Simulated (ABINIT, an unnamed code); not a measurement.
## GeSe (Pnma): one start, several treatments of the self-energy

Wanted: the gap of GeSe (Pnma) under several approximations, with cost.

Main program and level: ABINIT 10.8.3; PBE and many-body steps on it, plane waves.

Report form: the programs' logs are mostly left out.

The database entry behind the starting cell differs from later determinations by our own check (about 0.3 % short), so it need not match the best structure at ambient conditions.

## 1. Set-up

The structure is orthorhombic, space group Pnma (No. 62). The conventional cell has a = 10.790 Å, b = 3.820 Å, c = 4.380 Å, α = 90.00°, β = 90.00°, γ = 90.00°. Nearest to Ge lie 3 Se at 2.54 to 2.58 Å. Se has 3 Ge at 2.54 to 2.58 Å nearest. Farther neighbours and most contacts between anions are not listed.

The cell and positions come from the Crystallography Open Database and are kept as given unless a step says otherwise.

## 2. Empty states on the mesh, 1×4×4 mesh, 225 bands

This step: ABINIT 10.8.3; DFT, PBE, plane waves, norm-conserving pseudopotentials.

The sums over transitions need many empty states on a uniform mesh; this step solves for them.

Contents of run.abi:

```
acell 3*1.0 Angstrom
rprim 
  10.790000000000 0.000000000000 0.000000000000
  0.000000000000 3.820000000000 0.000000000000
  0.000000000000 0.000000000000 4.380000000000
ntypat 2
znucl 32 34
natom 8
typat 1 1 1 1 2 2 2 2
xred 
  0.121000000000 0.750000000000 0.894000000000
  0.621000000000 0.750000000000 0.606000000000
  0.379000000000 0.250000000000 0.394000000000
  0.879000000000 0.250000000000 0.106000000000
  0.852000000000 0.750000000000 0.497000000000
  0.352000000000 0.750000000000 0.003000000000
  0.648000000000 0.250000000000 0.997000000000
  0.148000000000 0.250000000000 0.503000000000
pp_dirpath "pseudos"
pseudos "Ge.upf, Se.upf"
ecut 56
ngkpt 1 4 4
nshiftk 1
shiftk 0 0 0
kptopt 1
chksymbreak 0
iscf -2
irdden 1
istwfk *1
nband 225
nbdbuf 20
tolwfr 1e-09
nstep 60
prtvol 0
indata_prefix "in"
outdata_prefix "out"
tmpdata_prefix "tmp"
```

On the command line:

```
$ OMP_NUM_THREADS=1 mpirun -n 4 abinit run.abi > log
```

Wall time 10 min (4 MPI ranks of Arm Neoverse V2, shared host); peak memory 1.2 GiB.

Numbers from this step:

- gap: 0.7380 eV
- k of the valence top: 0, 0, 0
- k of the conduction bottom: 0, 0, 0
- least direct gap: 0.7380 eV
- k points computed: 9
- lowest point of the top converged band, above the valence top: 34.97 eV

On this mesh the gap is 0.738 eV.

The density comes from a self-consistent run that is not shown.

## 3. Screening, 1×4×4 mesh, 138 bands, screening to 98 eV

The RPA dielectric matrix is built and inverted for each q.

This step: RPA screening on PBE, plane waves, norm-conserving pseudopotentials.

run.abi, as its differences from that of step 2:

```diff
@@ -26,10 +26,11 @@
 chksymbreak 0
-iscf -2
-irdden 1
 istwfk *1
-nband 225
-nbdbuf 20
-tolwfr 1e-09
-nstep 60
-prtvol 0
+occopt 1
+irdwfk 1
+optdriver 3
+nband 138
+ecuteps 3.6
+inclvkb 2
+awtr 1
+symchi 1
 indata_prefix "in"
```

The job ended after 6.5 min (4 MPI ranks; peak memory 8.4 GiB).

This step gave:

```
ε∞ with local fields, on this mesh, along the program's q direction : 13.97
the same without local fields                                       : 16.18
plasma frequency                                                    : 37.49 eV
plane waves in the screening matrix                                 : 397
```

Local fields lower ε∞ by 14 %. On a Γ-centred mesh this coarse the value itself is usually too large, while a short band sum pulls it down.

## 4. G0W0, Godby-Needs plasmon pole

The self-energy is evaluated for the states that the input lists, and the levels follow from it, in one-shot runs by the linearised quasiparticle equation.

This step: G0W0 on PBE, plane waves, norm-conserving pseudopotentials.

run.abi, as its differences from that of step 3:

```diff
@@ -29,8 +29,15 @@
 irdwfk 1
-optdriver 3
+optdriver 4
 nband 138
+gwcalctyp 0
+ecutsigx 56
+symsigma 1
+nkptgw 1
+kptgw 
+  0.0000000000 0.0000000000 0.0000000000
+bdgw 
+  91 94
 ecuteps 3.6
-inclvkb 2
-awtr 1
-symchi 1
+irdscr 1
+ppmodel 1
 indata_prefix "in"
```

The job ended after 19 s (4 MPI ranks; peak memory 7 GiB; 77 s of CPU time).

This step gave:

- G0W0 gap on the points computed: 1.078 eV
- starting gap on the mesh: 0.7380 eV
- k of the valence top: 0, 0, 0
- k of the conduction bottom: 0, 0, 0
- Z at the valence top: 0.791
- Z at the conduction bottom: 0.799
- least direct G0W0 gap on the computed points: 1.078 eV

The gap on the mesh goes from 0.74 eV to 1.08 eV, a correction of +0.34 eV.

## 5. G0W0, Engel-Farid plasmon pole

run.abi, as its differences from that of step 4:

```diff
@@ -41,3 +41,3 @@
 irdscr 1
-ppmodel 1
+ppmodel 4
 indata_prefix "in"
```

The job ended after 17 s (4 MPI ranks; peak memory 6.9 GiB; 66 s of CPU time).

This step gave:

| Item | Value |
| --- | --- |
| G0W0 gap on the points computed | 1.082 eV |
| starting gap on the mesh | 0.7380 eV |
| k of the valence top | 0, 0, 0 |
| k of the conduction bottom | 0, 0, 0 |
| Z at the valence top | 0.815 |
| Z at the conduction bottom | 0.823 |
| least direct G0W0 gap on the computed points | 1.082 eV |

Against G0W0 in ABINIT (1×4×4 mesh, 138 bands, screening to 98 eV, Godby-Needs plasmon pole), the gap moves by +0.004 eV.

## 6. G0W0, von der Linden-Horsch plasmon pole

run.abi, as its differences from that of step 5:

```diff
@@ -41,3 +41,3 @@
 irdscr 1
-ppmodel 4
+ppmodel 3
 indata_prefix "in"
```

Run time: 17 s. Hardware: 4 MPI ranks; peak memory 6.9 GiB; 66 s of CPU time.

This step gave:

* G0W0 gap on the points computed: 1.037 eV
* starting gap on the mesh: 0.7380 eV
* k of the valence top: 0, 0, 0
* k of the conduction bottom: 0, 0, 0
* least direct G0W0 gap on the computed points: 1.037 eV

Against G0W0 in ABINIT (1×4×4 mesh, 138 bands, screening to 98 eV, Godby-Needs plasmon pole), the gap moves by −0.041 eV.

## 7. One-shot Hartree-Fock

This step: one-shot Hartree-Fock on PBE, plane waves, norm-conserving pseudopotentials.

run.abi, as its differences from that of step 6:

```diff
@@ -30,4 +30,4 @@
 optdriver 4
-nband 138
-gwcalctyp 0
+nband 96
+gwcalctyp 5
 ecutsigx 56
@@ -39,5 +39,4 @@
   91 94
-ecuteps 3.6
-irdscr 1
-ppmodel 3
+ixc_sigma 40
+fftgw 31
 indata_prefix "in"
```

It took 11 s on 4 MPI ranks; peak memory 6.6 GiB; 43 s of CPU time.

This step gave:

| Property | Result |
| --- | --- |
| quasiparticle gap on the points computed | 6.218 eV |
| starting gap on the mesh | 0.7380 eV |
| k of the valence top | 0, 0, 0 |
| k of the conduction bottom | 0, 0, 0 |
| least direct quasiparticle gap on the computed points | 6.218 eV |

Against G0W0 in ABINIT (1×4×4 mesh, 138 bands, screening to 98 eV, Godby-Needs plasmon pole), the gap moves by +5.140 eV.

## 8. Side by side

Times are wall times on 4 MPI ranks of Arm Neoverse V2, shared host, good to a factor of about two. A run's time includes the screening step that it read.

| run | mesh | bands | screening cutoff (eV) | DFT gap (eV) | gap on the mesh (eV) | direct (eV) | ε∞ used | time |
| --- | --- | --- | --- | --- | --- | --- | --- | --- |
| G0W0, Godby-Needs plasmon pole | 1×4×4 | 138 | 98 | 0.738 | 1.078 | 1.078 | 13.97 | 6.8 min |
| G0W0, Engel-Farid plasmon pole | 1×4×4 | 138 | 98 | 0.738 | 1.082 | 1.082 | 13.97 | 6.8 min |
| G0W0, von der Linden-Horsch plasmon pole | 1×4×4 | 138 | 98 | 0.738 | 1.037 | 1.037 | 13.97 | 6.8 min |
| one-shot Hartree-Fock | 1×4×4 | - | - | 0.738 | 6.218 | 6.218 | - | 11 s |

## 9. Results

| Property | Result |
| --- | --- |
| G0W0, Godby-Needs plasmon pole | 1.078 eV |
| G0W0, Engel-Farid plasmon pole | 1.082 eV |
| G0W0, von der Linden-Horsch plasmon pole | 1.037 eV |
| one-shot Hartree-Fock | 6.218 eV |
| known limits | not at the basis limit; no spin-orbit coupling; coarse k mesh |

**Reading.** G0W0, Engel-Farid plasmon pole: +0.004 eV against G0W0, Godby-Needs plasmon pole. G0W0, von der Linden-Horsch plasmon pole: −0.041 eV against G0W0, Godby-Needs plasmon pole. One-shot Hartree-Fock: +5.140 eV against G0W0, Godby-Needs plasmon pole. Bare exchange alone opens the gap to 6.22 eV; against G0W0, correlation takes back 5.14 eV. Bands and cutoff are finite, so the gap is not at the basis limit. The miss can reach some tenths of an eV and take either sign; the mesh is an error of its own. In the G0W0 runs levels were corrected at 1 k point alone, so a gap called «on the mesh» is the least over those, and an edge elsewhere would be missed. A denser mesh or path gives a starting gap of 0.64 eV: the GW mesh misses a band edge, so its gaps are not the fundamental one. The 1×4×4 mesh is coarse for this cell, which bears on the long-range parts of exchange and screening. The many-body steps are scalar-relativistic: spin-orbit coupling is not in them.

[Paths, hosts, dates, memory and timing lines, banners, echoed tables and standing remarks are left out of the program output.]

[Logs are printed without paths, hosts, clocks, repeated set-up lines and the standing remarks that a program may print on its own settings, such as how far it seeks lower states.]

[Runs of the session that timed out or met a known fault of the program may be left out.]

[Hosts, paths, dates, database ids (printed as entryN), source tags and the programs' standing remarks are cut or masked in the printed files.]

[G0W0 gaps are taken among the corrected bands and points alone; a level outside them can change the order at an edge.]

[Where the unnamed code stands beside ABINIT at settings called matched, ABINIT's density can come from a denser mesh and the files from another edition; pairs whose starting gaps differed by over 0.03 eV were left out, so agreement reads better than it is.]
